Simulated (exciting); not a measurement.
# Electron–core-hole interaction in the Zr L₃ spectrum of ZrPbO3, part 2 of 2

Wanted: the near-edge spectrum and the bound core excitons at the Zr L₃ edge of ZrPbO3.

exciting sodium; X-ray absorption, core-level Bethe-Salpeter equation, exchange and statically screened direct term, Tamm-Dancoff, all-electron LAPW+lo LDA.

So far. Step 7 (Direct term alone): Maxima (height): -1.2 eV (1.00) and 2.1 eV (0.81). The spectrum is that of the singlet run within 1 %. Step 8 (Ground state with other settings): Against the second ground state the total energy moves by 1553 meV an atom and the gap by -0.19 eV.

## Step 9: Another input

In this try the input is made faulty on purpose, to show what that does.

The input, input.xml:

```
<input>
  <title>ZrPbO3</title>
  <structure speciespath="." autormt="false" epslat="1.0e-5">
    <crystal>
      <basevect>7.9537306454 0.0000000000 0.0000000000</basevect>
      <basevect>0.0000000000 7.9537306454 0.0000000000</basevect>
      <basevect>0.0000000000 0.0000000000 7.9537306454</basevect>
    </crystal>
    <species speciesfile="Pb.xml" rmt="2.300">
      <atom coord="0.5000000000 0.5000000000 0.5000000000"/>
    </species>
    <species speciesfile="Zr.xml" rmt="2.236">
      <atom coord="0.0000000000 0.0000000000 0.0000000000"/>
    </species>
    <species speciesfile="O.xml" rmt="1.621">
      <atom coord="0.0000000000 0.5000000000 0.0000000000"/>
      <atom coord="0.0000000000 0.0000000000 0.5000000000"/>
      <atom coord="0.5000000000 0.0000000000 0.0000000000"/>
    </species>
  </structure>
  <groundstate do="skip" xctype="LDA_PW" ngridk="4 4 4" rgkmax="4.5" gmaxvr="14" nempty="8" swidth="0.001" maxscl="100" epsengy="1e-5"/>
  <xs xstype="BSE" ngridk="3 3 3" ngridq="3 3 3" vkloff="0.097 0.273 0.493" rgkmax="4.5" nempty="36" gqmax="3" lmaxapwwf="5" lmaxemat="3" broad="0.02903" tevout="true">
    <energywindow intv="79.215 80.832" points="439"/>
    <screening screentype="full" nempty="58"/>
    <BSE xas="true" xasspecies="2" xasatom="1" xasedge="L3" bsetype="singlet" nstlxas="1 32"/>
    <qpointset>
      <qpoint>0 0 0</qpoint>
    </qpointset>
    <plan>
      <doonly task="xsgeneigvec"/>
      <doonly task="writepmatxs"/>
      <doonly task="scrgeneigvec"/>
      <doonly task="scrwritepmat"/>
      <doonly task="screen"/>
      <doonly task="scrcoulint"/>
    </plan>
  </xs>
</input>
```

The input, input.xml for the exchange start (cutoff and plan only):

```
  gqmax="2"
  <plan>
    <doonly task="exccoulint"/>
  </plan>
```

The input, input.xml for the last start (plan only):

```
  <plan>
    <doonly task="bse"/>
  </plan>
```

On the command line:

```bash
> OMP_NUM_THREADS=1 mpirun -n 2 exciting
> OMP_NUM_THREADS=1 mpirun -n 2 exciting
> OMP_NUM_THREADS=2 exciting
```

Numbers of over 12 decimals in the logs are rounded to 6 here.

The program printed:

```text
| EXCITING SODIUM started for task xsgeneigvec ( 301)                          =
One-shot GS runs for BSE calculations
One-shot GS runs for k+qmt/2 grids
Info(xsgeneigvec): Generating eigenvectors for Q-point      1
Info(xsgeneigvec): Generation of eigenvectors finished
| EXCITING SODIUM started for task writepmatxs ( 320)                          =
Info(writepmatxs): Momentum matrix elements finished
| EXCITING SODIUM started for task scrgeneigvec ( 401)                         =
One-shot GS runs for BSE calculations
One-shot GS runs for k+qmt/2 grids
[...]
Info(setup_bse_block): Setting up RR part of hamiltonian
Info(setup_bse_block): Singlet spin state
Info(bse): Diagonalizing RR Hamiltonian (TDA)
Info(bse): Invoking Lapack routine ZHEEVR
      3456 eigen solutions found in the interval:
         i1=       1 i2=    3456
Info(bse): Writing excition energies and oscillator strengths to text file.
Info(makespectrum_dist): Making spectrum using formula for coupling with time reversed AR basis.
Info(makespectrum_dist): Using formalism for vanishing momentum transfer.
Info(writederived): Writing quantities derived from the macroscopic dielectric function.
Info(bselauncher): Spectrum finished for iqmt=  1
Info(bselauncher): All done for BSE type singlet
```

Elapsed: 14 min, on 2 MPI ranks of Arm Neoverse V1, shared host.

Wall time by task: xsgeneigvec 8.4 s, writepmatxs 9.9 s, scrgeneigvec 4.4 s, scrwritepmat 4.6 s, screen 53 s, scrcoulint 2.5 min, exccoulint 9.3 min, bse 41 s.

The input has a fault: the basis cutoff rgkmax is far too low. Against the singlet run the r.m.s. difference is 17 %. Moving the earlier curve by +0.2 eV leaves 4 %. The highest maximum lies at -0.9 eV (0.99), against -1.2 eV (1.00). The first bright state moves from -1.16 to -0.90 eV. The lowest bare transition of this run lies at 0.39 eV, against 0.21. A small basis shifts bands and core levels against each other.

```
E (eV)  first run  this run
  -7.0       0.02      0.02
  -6.0       0.03      0.03
  -5.0       0.05      0.04
  -4.0       0.08      0.07
  -3.0       0.17      0.14
  -2.0       0.47      0.35
  -1.0       0.97      0.97
   0.0       0.42      0.51
   1.0       0.40      0.38
   2.0       0.80      0.74
   3.0       0.40      0.48
   4.0       0.16      0.19
   5.0       0.10      0.10
   6.0       0.09      0.09
   7.0       0.07      0.07
   8.0       0.06      0.06
   9.0       0.06      0.06
  10.0       0.05      0.05
  11.0       0.06      0.06
  12.0       0.07      0.07
  13.0       0.08      0.08
  14.0       0.08      0.08
  15.0       0.08      0.08
  16.0       0.07      0.07
  17.0       0.06      0.07
  18.0       0.06      0.06
  19.0       0.05      0.05
  20.0       0.05      0.05
  21.0       0.05      0.04
```

## Step 10: From independent particles to the full kernel

```
      level  curve passes 0.15 (eV)  highest maximum (eV)  its height
         IP                     0.9                   3.6        0.59
        RPA                     0.9                   3.6        0.59
direct only                    -3.1                  -1.2        1.00
    singlet                    -3.1                  -1.2        1.00
```

```
E (eV)    IP   RPA  direct only  singlet
  -7.0  0.01  0.01         0.02     0.02
  -6.0  0.01  0.01         0.03     0.03
  -5.0  0.01  0.01         0.05     0.05
  -4.0  0.02  0.02         0.08     0.08
  -3.0  0.02  0.02         0.17     0.17
  -2.0  0.03  0.03         0.47     0.47
  -1.0  0.04  0.04         0.97     0.97
   0.0  0.07  0.07         0.42     0.42
   1.0  0.17  0.17         0.40     0.40
   2.0  0.36  0.36         0.80     0.80
   3.0  0.50  0.50         0.40     0.40
   4.0  0.57  0.57         0.16     0.16
   5.0  0.40  0.40         0.10     0.10
   6.0  0.41  0.41         0.09     0.09
   7.0  0.38  0.38         0.07     0.07
   8.0  0.33  0.33         0.06     0.06
   9.0  0.29  0.29         0.06     0.06
  10.0  0.19  0.19         0.05     0.05
  11.0  0.12  0.12         0.06     0.06
  12.0  0.10  0.10         0.07     0.07
  13.0  0.10  0.10         0.08     0.08
  14.0  0.11  0.11         0.08     0.08
  15.0  0.11  0.11         0.08     0.08
  16.0  0.11  0.11         0.07     0.07
  17.0  0.10  0.10         0.06     0.06
  18.0  0.10  0.10         0.06     0.06
  19.0  0.09  0.09         0.05     0.05
  20.0  0.08  0.08         0.05     0.05
  21.0  0.07  0.07         0.04     0.05
```

## Step 11: Results

```yaml
absorber_and_edge: Zr L₃, atom 2
surroundings: 6 O at 2.10 Å (octahedral, site symmetry m-3m)
first_bright_state: -1.16 eV from the Kohn–Sham onset, on this mesh
highest_maximum: -1.2 eV
cost_of_the_bse_run: 16 min on 2 MPI ranks of Arm Neoverse V1, shared host; the last task ran on as many threads
```

What this shows: Is a core exciton bound? Yes on this mesh: the first bright state (over 5 % of the brightest) lies at -1.16 eV from the Kohn–Sham onset and at -1.37 eV from the lowest bare transition of its own mesh. Exchange alone changes the independent-particle spectrum by 0.1 % r.m.s. Leaving exchange out of the full kernel changes the spectrum by 0.2 % r.m.s. With 27 k points the binding energies are rough, and fine structure above the first lines is partly noise of the mesh. Exchange and the short-range direct term aren't converged in the kernel cutoff. The zero comes from the unshifted 4×4×4 ground-state mesh; it is exact only where the band minimum lies on that mesh. The conduction states carry no spin here, so the exchange coupling to the spinor core hole is only partly held. This core level is treated alone, with no coupling to its spin–orbit partner. The Kohn–Sham onset, 2167 eV, is no photon energy (tabulated edge of the element: 2223 eV): the scale needs a rigid shift. Bands and screening come from semilocal DFT, whose small gap overscreens. Vibrations and energy-dependent lifetimes are left out. The structure is a Materials Project entry, computed there, and may be a hypothetical form.

[Banner, clock and machine lines of the logs are left out without a mark of their own.]

[Logs are printed without paths, hosts, clocks, repeated set-up lines and the standing remarks that a program may print on its own settings, such as how far it seeks lower states.]

[Hosts, paths, dates, database ids (printed as entryN), source tags and the programs' standing remarks are cut or masked in the printed files.]
